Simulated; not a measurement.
## Polymorphs of CdBrCl told apart by optics

Method, alike for all: unnamed code, PBE, independent particles, without spin-orbit coupling, line width 0.1 eV (Gaussian).

Structure 1:

```
Cd Br Cl
1.0
     3.98705    0.00000    0.00000
     1.99353    3.45289    0.00000
     0.00000    0.00000   29.76079
Cd Br Cl
1 1 1
Direct
  0.66667 0.66667 0.32328
  0.33333 0.33333 0.26959
  0.00000 0.00000 0.37039
```

Structure 2:

```
Cd Br Cl
1.0
     4.20914   -0.00060    0.00000
     0.00611    4.09145    0.00000
     0.00000    0.00000   29.70414
Cd Br Cl
1 1 1
Direct
  0.00547 0.50451 0.31531
  0.50543 0.50382 0.36913
  0.00528 0.00442 0.26605
```

Spectrum A:

E (eV), absorbance (%) and a bar:
```
     0.00       0.00 
     0.25       0.00 
     0.50       0.00 
     0.75       0.00 
     1.00       0.00 
     1.25       0.00 
     1.50       0.00 
     1.75       0.00 
     2.00       0.00 
     2.25       0.00 
     2.50       0.00 
     2.75       0.00 
     3.00       0.00 
     3.25       0.19 
     3.50       0.82 #
     3.75       0.80 #
     4.00       0.84 #
     4.25       3.15 #####
     4.50       4.27 #######
     4.75       3.85 ######
     5.00       2.78 #####
     5.25       3.16 #####
     5.50       8.28 ##############
     5.75      12.37 #####################
     6.00       8.38 ##############
     6.25       7.53 #############
     6.50      13.23 ######################
     6.75      17.91 ##############################
     7.00       7.36 ############
     7.25       5.98 ##########
     7.50       5.40 #########
     7.75       5.20 #########
     8.00       6.58 ###########
     8.25       7.51 #############
     8.50      10.40 #################
     8.75       9.24 ###############
     9.00      10.41 #################
     9.25      11.95 ####################
     9.50      10.29 #################
     9.75      10.91 ##################
    10.00       9.88 #################
```

Spectrum B:

| E (eV) | absorbance (%) |
| --- | --- |
| 0.00 | 0.00 |
| 0.50 | 0.00 |
| 1.00 | 0.00 |
| 1.50 | 0.00 |
| 2.00 | 0.00 |
| 2.50 | 0.00 |
| 3.00 | 0.00 |
| 3.50 | 1.72 |
| 4.00 | 2.58 |
| 4.50 | 4.39 |
| 5.00 | 5.21 |
| 5.50 | 3.00 |
| 6.00 | 4.05 |
| 6.50 | 2.56 |
| 7.00 | 5.02 |
| 7.50 | 11.14 |
| 8.00 | 5.29 |
| 8.50 | 7.92 |
| 9.00 | 6.30 |
| 9.50 | 7.12 |
| 10.00 | 9.75 |

Q: Which spectrum belongs to which structure?

A: A is structure 1 (P3m1, 136.6 Å³ an atom): least direct gap 3.30 eV, static polarisability 1.61 Å, strongest peak along the first axis at 6.64 eV. B is structure 2 (P2, 170.5 Å³ an atom): least direct gap 3.08 eV, static polarisability 1.27 Å, strongest peak along the first axis at 7.52 eV.

Cells made by substitution are models, which may or may not match a known phase.

Measured cost of this study's runs, whether or not they are used above (PBE, CdBrCl, 3 atoms, cutoff 420 eV), on shared hosts:

| run | k-mesh | dense mesh | hardware | wall time |
| --- | --- | --- | --- | --- |
| cell relaxation | 8×8×1 | – | 4 threads of AMD EPYC 9R45 (Zen 5) | 4.7 s |
| SCF and bands | 8×8×1 | – | 4 threads of AMD EPYC 9R45 (Zen 5) | 2.8 s |
| SCF and optical response | 8×8×1 | 15×15×1 | 4 threads of AMD EPYC 9R45 (Zen 5) | 13 s |
| cell relaxation | 5×5×1 | – | 4 threads of Arm Neoverse V1 | 24 s |
| SCF and bands | 5×6×1 | – | 4 threads of Arm Neoverse V1 | 17 s |
| SCF and optical response | 5×6×1 | 14×14×1 | 4 threads of Arm Neoverse V1 | 5.3 min |

[Logs are printed without paths, hosts, clocks, repeated set-up lines and the standing remarks that a program may print on its own settings, such as how far it seeks lower states.]
